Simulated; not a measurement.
# Optical response of GaAs

Aim: the dielectric function of GaAs, and the optical constants that follow from it.

Main program and level: unnamed code; DFT, PBE, plane-wave PAW, default files, scalar-relativistic, independent-particle optical response without local fields.

Experimental background.

“Evidence of valence band perturbations in GaAsN/GaAs(001): A combined variable-angle spectroscopic ellipsometry and modulated photoreflectance investigation” (2008, arxiv:0805.2212) reports for GaAs, zincblende, by variable-angle spectroscopic ellipsometry, parametric critical-point fit (semi-insulating GaAs(001) reference substrate with native oxide, 300 K): band gap (direct gap E0 at Gamma from ellipsometry) 1.412 ± 0.01 eV.

Report form: the programs' logs are mostly left out.

## (1) The structure

The structure is cubic, space group F-43m (No. 216). The conventional cell has a = 5.654 Å, b = 5.654 Å, c = 5.654 Å, α = 90.00°, β = 90.00°, γ = 90.00°. As has 4 Ga at 2.45 Å nearest. Nearest to Ga lie 4 As at 2.45 Å. Farther neighbours are not listed.

## (2) Ground state and bands

The self-consistent density comes first; it also tells whether there is a gap, which decides the occupations and the need for a Drude term.

This step: DFT, PBE, plane-wave PAW, default files, scalar-relativistic, ground state.

input.yaml reads:

```yaml
crystal:
  lattice:
    - [0.0, 2.82685, 2.82685]
    - [2.82685, 0.0, 2.82685]
    - [2.82685, 2.82685, 0.0]
  atoms:
    - { symbol: As, position: [0.75, 0.75, 0.75] }
    - { symbol: Ga, position: [0.0, 0.0, 0.0] }
kpoints:
  mp_grid: { grid: [7, 7, 7] }
  band_path:
    path:
      - [[0.0, 0.0, 0.0], [0.5, 0.0, 0.5], [0.5, 0.25, 0.75], [0.375, 0.375, 0.75], [0.0, 0.0, 0.0], [0.5, 0.5, 0.5], [0.625, 0.25, 0.625], [0.5, 0.25, 0.75], [0.5, 0.5, 0.5], [0.375, 0.375, 0.75]]
      - [[0.625, 0.25, 0.625], [0.5, 0.0, 0.5]]
    npoints: 6
scf:
  occupations: { method: fermi_dirac, width: 0.05 }
  n_extra_bands: 6
hamiltonian:
  xc: pbe
  pseudopotentials: { kind: paw }
output:
  forces: true
  stress: true
  populations: true
  write_bands: true
  write_density: true
  write_potential: true
  elf: true
  volumetric_format: npy
```

Command:

```bash
dft run input.yaml --threads 4 --pin off --max-ram 8192MiB --backend cpu --events-out ev --progress --plain --runs-dir out
```

It took 0.85 s on 4 threads of Intel Xeon Platinum 8488C (Sapphire Rapids), shared host; peak memory 0.38 GiB.

This step gave:

```
free energy                  : -8639.8282 eV
Fermi energy                 : 8.472 eV
gap by band count            : 0.5149 eV
electrons                    : 28
symmetry operations          : 24
pressure                     : 3.262 GPa
volume                       : 45.18 Å³
gap on the path              : 0.5149 eV
least direct gap on the path : 0.5149 eV
```

There is a gap, 0.51 eV on the path, so no carriers' term is needed. The cell is left with a pressure of 3.3 GPa, as it stands unrelaxed at this level.

The electronic bands at the labelled points (eV, zero at the Fermi level; v1 is the highest filled band, c1 the lowest empty one):

| point | v4 | v3 | v2 | v1 | c1 | c2 | c3 | c4 |
| --- | --- | --- | --- | --- | --- | --- | --- | --- |
| Γ | -13.01 | -0.28 | -0.28 | -0.28 | 0.23 | 3.45 | 3.45 | 3.45 |
| halfway | -12.09 | -4.37 | -1.97 | -1.97 | 1.70 | 2.98 | 6.33 | 6.33 |
| X | -10.51 | -7.10 | -2.96 | -2.96 | 1.18 | 1.38 | 9.89 | 9.89 |
| halfway | -10.48 | -7.01 | -3.42 | -3.33 | 2.28 | 2.48 | 7.86 | 8.07 |
| W | -10.45 | -6.91 | -3.82 | -3.62 | 4.34 | 4.44 | 5.13 | 5.76 |
| halfway | -10.51 | -6.91 | -4.04 | -3.06 | 2.67 | 4.42 | 6.36 | 6.76 |
| K | -10.55 | -6.91 | -4.14 | -2.54 | 1.68 | 4.35 | 7.67 | 7.78 |
| halfway | -12.00 | -4.84 | -2.73 | -0.96 | 2.40 | 4.48 | 4.53 | 5.36 |
| Γ | -13.01 | -0.28 | -0.28 | -0.28 | 0.23 | 3.45 | 3.45 | 3.45 |
| halfway | -12.32 | -4.42 | -0.96 | -0.96 | 1.17 | 4.32 | 4.32 | 5.67 |
| L | -11.25 | -6.92 | -1.43 | -1.43 | 0.72 | 4.36 | 4.36 | 7.47 |
| halfway | -10.99 | -6.79 | -3.29 | -1.91 | 2.10 | 4.40 | 5.58 | 7.29 |
| U | -10.55 | -6.91 | -4.14 | -2.54 | 1.68 | 4.35 | 7.67 | 7.78 |
| halfway | -10.51 | -6.91 | -4.04 | -3.06 | 2.67 | 4.42 | 6.36 | 6.76 |
| W | -10.45 | -6.91 | -3.82 | -3.62 | 4.34 | 4.44 | 5.13 | 5.76 |
| halfway | -10.91 | -6.77 | -3.51 | -2.22 | 2.74 | 3.89 | 6.06 | 7.41 |
| L | -11.25 | -6.92 | -1.43 | -1.43 | 0.72 | 4.36 | 4.36 | 7.47 |
| halfway | -10.99 | -6.79 | -3.29 | -1.91 | 2.10 | 4.40 | 5.58 | 7.29 |
| K | -10.55 | -6.91 | -4.14 | -2.54 | 1.68 | 4.35 | 7.67 | 7.78 |
| jump to U | -10.55 | -6.91 | -4.14 | -2.54 | 1.68 | 4.35 | 7.67 | 7.78 |
| halfway | -10.50 | -7.05 | -3.48 | -2.85 | 1.37 | 2.29 | 8.92 | 9.13 |
| X | -10.51 | -7.10 | -2.96 | -2.96 | 1.18 | 1.38 | 9.89 | 9.89 |

Valence density in the ac plane of a cell with a along [110], b along [-110] and c along [001] of the cube at fractional y = 0.000, with atoms of As and Ga within 0.2 Å of it. It is the smooth field of the valence electrons, not physical close to the nuclei.

Ten steps, logarithmic in the rise over the least value, from '0' (0 e/Å³) to '9' (34 e/Å³), each cell a mean:
```
8520000013785200000137
4210000001342100000013
1100000000111000000001
0000000000000000000000
0000000000000000000000
0000000000000000000000
0000000000000000000000
0000000000000000000000
0001121100000011211000
0001354210000013542100
0012698410000126984100
0113698421001136984210
2112455211221124552112
6321122112563211221125
9621111114896211111148
```

ELF in the ac plane of a cell with a along [110], b along [-110] and c along [001] of the cube at fractional y = 0.000, with atoms of As and Ga within 0.2 Å of it. It is the smooth field of the valence electrons, not physical close to the nuclei.

Ten even steps from '_' (0.01) to '@' (0.74), each cell a mean:
```
__..----------==--::____..----------==--::__
::----::..__..::----::::----::..__..::----::
----::..______..::--------::..______..::----
--::..__________..::----::..__________..::--
....________________......________________..
____________________________________________
______..::--::..____________..::--::..______
____..--**##**++::________..--**##**++::____
__..==**%%%%%%##++::____..==**%%%%%%##++::__
__::**####****####==..__::**####****####==..
::++%%%%++::--##%%**--::++%%%%++::--##%%**--
--**@@%%++::--##@@%%==--**@@%%++::--##@@%%==
--==%%@@%%++**@@@@**----==%%@@%%++**@@@@**--
..::++@@@@%%%%@@##--....::++@@@@%%%%@@##--..
....--**########==::__....--**########==::__
```

## (3) Spectrum

With the density converged, the vertical transitions are summed over the zone.

This step: DFT, PBE, plane-wave PAW, default files, scalar-relativistic, independent-particle optical response without local fields.

input.yaml, the sections that differ from step 2:

```yaml
kpoints:
  mp_grid: { grid: [7, 7, 7] }
scf:
  occupations: { method: fixed }
output:
  optics:
    e_range: [0, 22]
    de: 0.05
    sigma: 0.15
    nscf_kmesh: { grid: [12, 12, 12] }
    bands: { spectra_wanted_up_to: 22 }
# crystal, hamiltonian: as in step 2
```

Elapsed: 8.2 s, on 4 threads; peak memory 0.83 GiB.

Read-outs, printed or worked out from the files:

- electronic dielectric constant ε∞, mean over x, y and z (by symmetry where fewer were run): 14.21
- absorption onset, first axis (α over 10⁴ cm⁻¹, or the direct gap if that lies higher): 0.7018 eV
- main peak of Im epsilon, first axis: 4.238 eV
- centre of weight of the strongest loss peak in the window: 15.76 eV
- photocurrent from vertical transitions in a film 500 nm thick on a perfect mirror (two passes), AM1.5G, no front reflection, all carriers collected: 58.73 mA/cm²
- least direct gap on the mesh: 0.5148 eV
- bands summed: 41
- spectra valid up to: 33.92 eV
- program's estimate of the k-sum error in Im epsilon: 0.13 %
- electrons in the f-sum: 10.69

The Im ε, any direction has structure finer than the step of the table below, so its rows give means over 1 eV, whole bins alone (the curve runs from 0 to 22 eV). Peaks (eV: height): 2.3: 16.4, 4.2: 34.4.

Table of Im ε, any direction by photon energy; means over each step:

| photon energy (eV) | Im ε, any direction |
| --- | --- |
| 1 | 1.53 |
| 2 | 8.69 |
| 3 | 11.7 |
| 4 | 22.7 |
| 5 | 12.3 |
| 6 | 8.33 |
| 7 | 3.96 |
| 8 | 2.42 |
| 9 | 1.95 |
| 10 | 1.23 |
| 11 | 0.869 |
| 12 | 0.560 |
| 13 | 0.443 |
| 14 | 0.355 |
| 15 | 0.273 |
| 16 | 0.243 |
| 17 | 0.250 |
| 18 | 0.199 |
| 19 | 0.229 |
| 20 | 0.214 |
| 21 | 0.172 |

Re ε, any direction against photon energy:

```
photon energy (eV)  Re ε, any direction
               0.0                 14.2
               0.5                 15.1
               1.0                 15.4
               1.5                 16.9
               2.0                 22.9
               2.5                 12.2
               3.0                 10.3
               3.5                 14.1
               4.0                 15.0
               4.5                -9.73
               5.0                -5.92
               5.5                -3.25
               6.0                -6.69
               6.5                -5.58
               7.0                -4.71
               7.5                -3.78
               8.0                -3.02
               8.5                -2.31
               9.0                -2.50
               9.5                -2.11
              10.0                -1.79
              10.5                -1.52
              11.0                -1.35
              11.5                -1.14
              12.0               -0.879
              12.5               -0.707
              13.0               -0.512
              13.5               -0.420
              14.0               -0.313
              14.5               -0.207
              15.0              -0.0835
              15.5             -0.00184
              16.0               0.0761
              16.5                0.162
              17.0                0.225
              17.5                0.217
              18.0                0.305
              18.5                0.361
              19.0                0.430
              19.5                0.380
              20.0                0.453
              20.5                0.424
              21.0                0.445
              21.5                0.501
              22.0                0.534
```

The refractive index n and extinction k by photon energy:

| photon energy (eV) | n | k |
| --- | --- | --- |
| 0 | 3.77 | 0 |
| 1 | 3.93 | 0.202 |
| 2 | 4.83 | 0.698 |
| 3 | 3.57 | 1.57 |
| 4 | 4.62 | 2.52 |
| 5 | 1.91 | 3.09 |
| 6 | 1.37 | 2.92 |
| 7 | 0.831 | 2.32 |
| 8 | 0.632 | 1.85 |
| 9 | 0.567 | 1.68 |
| 10 | 0.426 | 1.40 |
| 11 | 0.358 | 1.22 |
| 12 | 0.283 | 0.979 |
| 13 | 0.290 | 0.772 |
| 14 | 0.284 | 0.627 |
| 15 | 0.311 | 0.424 |
| 16 | 0.406 | 0.298 |
| 17 | 0.532 | 0.241 |
| 18 | 0.579 | 0.175 |
| 19 | 0.683 | 0.192 |
| 20 | 0.690 | 0.150 |
| 21 | 0.678 | 0.125 |
| 22 | 0.738 | 0.103 |

Values under 1 per cm are given as 1. Absorption coefficient, any direction against photon energy:

| photon energy (eV) | absorption coefficient, any direction (1/cm) |
| --- | --- |
| 0.000 | 1 |
| 0.500 | 2386 |
| 1.000 | 20507 |
| 1.500 | 42988 |
| 2.000 | 1.4e5 |
| 2.500 | 4.7e5 |
| 3.000 | 4.8e5 |
| 3.500 | 4.9e5 |
| 4.000 | 1.0e6 |
| 4.500 | 1.8e6 |
| 5.000 | 1.6e6 |
| 5.500 | 1.4e6 |
| 6.000 | 1.8e6 |
| 6.500 | 1.7e6 |
| 7.000 | 1.6e6 |
| 7.500 | 1.6e6 |
| 8.000 | 1.5e6 |
| 8.500 | 1.4e6 |
| 9.000 | 1.5e6 |
| 9.500 | 1.5e6 |
| 10.000 | 1.4e6 |
| 10.500 | 1.4e6 |
| 11.000 | 1.4e6 |
| 11.500 | 1.3e6 |
| 12.000 | 1.2e6 |
| 12.500 | 1.1e6 |
| 13.000 | 1.0e6 |
| 13.500 | 9.7e5 |
| 14.000 | 8.9e5 |
| 14.500 | 7.9e5 |
| 15.000 | 6.5e5 |
| 15.500 | 5.7e5 |
| 16.000 | 4.8e5 |
| 16.500 | 4.1e5 |
| 17.000 | 4.1e5 |
| 17.500 | 4.0e5 |
| 18.000 | 3.2e5 |
| 18.500 | 2.8e5 |
| 19.000 | 3.7e5 |
| 19.500 | 3.3e5 |
| 20.000 | 3.0e5 |
| 20.500 | 3.5e5 |
| 21.000 | 2.7e5 |
| 21.500 | 2.1e5 |
| 22.000 | 2.3e5 |

Reflectivity at normal incidence, any direction against photon energy; read off at these points:

photon energy (eV), reflectivity at normal incidence, any direction (%) and a bar:
```
      0.0       33.7 ###############
      1.0       35.4 ################
      2.0       44.0 ####################
      2.2       46.9 #####################
      3.0       38.8 #################
      4.0       51.2 #######################
      4.4       65.0 ##############################
      5.0       57.6 ##########################
      6.0       61.4 ############################
      7.0       62.0 #############################
      8.0       58.4 ###########################
      9.0       57.1 ##########################
     10.0       57.5 ##########################
     11.0       56.9 ##########################
     11.6       58.9 ###########################
     12.0       56.6 ##########################
     13.0       48.7 ######################
     14.0       44.4 ####################
     15.0       34.5 ###############
     16.0       21.4 #########
     17.0       11.5 ####
     18.0        8.2 ###
     19.0        4.8 #
     20.0        4.1 #
     21.0        4.2 #
     22.0        2.6
```

Optical constants at common wavelengths, from n + ik = √ε:

| wavelength (nm) | n | k | R (%) | 1/α |
| --- | --- | --- | --- | --- |
| 1550 | 3.91 | 0.167 | 35.2 | 737 nm |
| 633 | 4.74 | 0.590 | 43.1 | 85 nm |
| 532 | 4.38 | 1.855 | 45.9 | 23 nm |
| 405 | 3.57 | 1.531 | 38.6 | 21 nm |
| 365 | 3.81 | 1.371 | 39.1 | 21 nm |
| 308 | 4.65 | 2.619 | 52.1 | 9.4 nm |
| 193 | 1.09 | 2.625 | 61.3 | 5.9 nm |

Rows near the edge hang on the gap, which this functional as a rule makes too small, and phonon-assisted absorption is left out.

A polished face would reflect 45 % of daylight and look faintly yellow-green (CIE x = 0.319, y = 0.344 under D65).

The f-sum over the summed bands holds 10.7 of the cell's 28 electrons outside the frozen cores, 20 of which lie in bands more than 12 eV below the Fermi level, whose transitions come at higher energies. Up to 22 eV the strength has a mean oscillator energy of 4.4 eV, close to the main peak.

## (4) Static response with local fields

Perturbation theory gives the static response with local fields and the functional's kernel, and it needs no empty bands.

This step: DFT, PBE, plane-wave PAW, default files, scalar-relativistic, static field response by perturbation theory with local fields.

input.yaml, the sections that differ from step 3:

```yaml
dielectric: {}
# crystal, kpoints, scf, hamiltonian: as in step 3
# output: removed
```

It took 10 s on 4 threads; peak memory 0.73 GiB; 37 s of CPU time.

This step gave:

```
electronic dielectric constant ε∞, mean over x, y and z (by symmetry where fewer were run) : 13.67
```

ε∞ with local fields:

```
13.67  0.00  0.00
 0.00 13.67  0.00
 0.00  0.00 13.67
```

Diagonal elements. Born, by row:

| atom | Z*xx (e) | Z*yy (e) | Z*zz (e) |
| --- | --- | --- | --- |
| As1 | -2.118 | -2.118 | -2.118 |
| Ga2 | 2.118 | 2.118 | 2.118 |

Mean Born charges are As -2.12 and Ga +2.12, against formal valences of -3 and +3. They fall short of the ionic values, as in covalent bonds.

## (5) What came out

| Quantity | Value |
| --- | --- |
| gap on the path | 0.515 eV |
| least direct gap on the path | 0.515 eV |
| electronic dielectric constant ε∞, mean over x, y and z (by symmetry where fewer were run) (independent particles) | 14.2 |
| absorption onset, first axis (α over 10⁴ cm⁻¹, or the direct gap if that lies higher) | 0.702 eV |
| main peak of Im epsilon, first axis | 4.24 eV |
| centre of weight of the strongest loss peak in the window, first axis | 15.8 eV |
| photocurrent from vertical transitions in a film 500 nm thick on a perfect mirror (two passes), AM1.5G, no front reflection, all carriers collected | 58.7 mA/cm² |
| electronic dielectric constant ε∞, mean over x, y and z (by symmetry where fewer were run) (static response with local fields) | 13.7 |

**Reading.** At this level (PBE, independent particles) GaAs has ε∞ = 14.2 (13.7 with local fields) and n = 3.91 at 1550 nm; absorption sets in near 0.7 eV, and Im ε peaks at 4.2 eV. The gap on the path is direct, 0.51 eV. The absorption coefficient passes 10⁴ cm⁻¹ at 0.70 eV, in the infrared, so it absorbs across the visible. The strongest loss structure up to 22 eV has its centre of weight at 15.8 eV; a free-electron gas of the 10.7 electrons in the f-sum would put its plasmon at 18.1 eV. Distinct maxima of Im ε, read by a parabola through the highest points, lie at 2.30 eV (16), 4.24 eV (34) and 5.71 eV (11). The f-sum over the summed bands holds 10.7 of the cell's 28 electrons outside the frozen cores, 20 of which lie in bands more than 12 eV below the Fermi level, whose transitions come at higher energies. Up to 22 eV the strength has a mean oscillator energy of 4.4 eV, close to the main peak. A polished face would reflect 45 % of daylight and look faintly yellow-green (CIE x = 0.319, y = 0.344 under D65). With local fields and the functional's kernel the static response is 13.7 against 14.2 for independent particles (-4 %). In the base spectrum excitons and phonon-assisted transitions are missing, and so are local fields; PBE gaps are as a rule too small, which pulls the onset down and ε∞ up. In the base run ε includes the program's bounded estimate of what the bands above those summed add.

Computed beside measured:

| quantity | measured | PBE |
| --- | --- | --- |
| band gap (direct gap) (eV) | 1.412 | 0.51 (-0.90 eV) |

Measured values from arxiv:0805.2212 (2008).

How well it matches: The band gap is off by -0.90 eV: a clear miss. Local and semilocal functionals usually give gaps below the measured ones. Zero-point and thermal motion shift the measured gap. No cell relaxation is part of this session.

[Logs are printed without paths, hosts, clocks, repeated set-up lines and the standing remarks that a program may print on its own settings, such as how far it seeks lower states.]

[Hosts, paths, dates, database ids (printed as entryN), source tags and the programs' standing remarks are cut or masked in the printed files.]
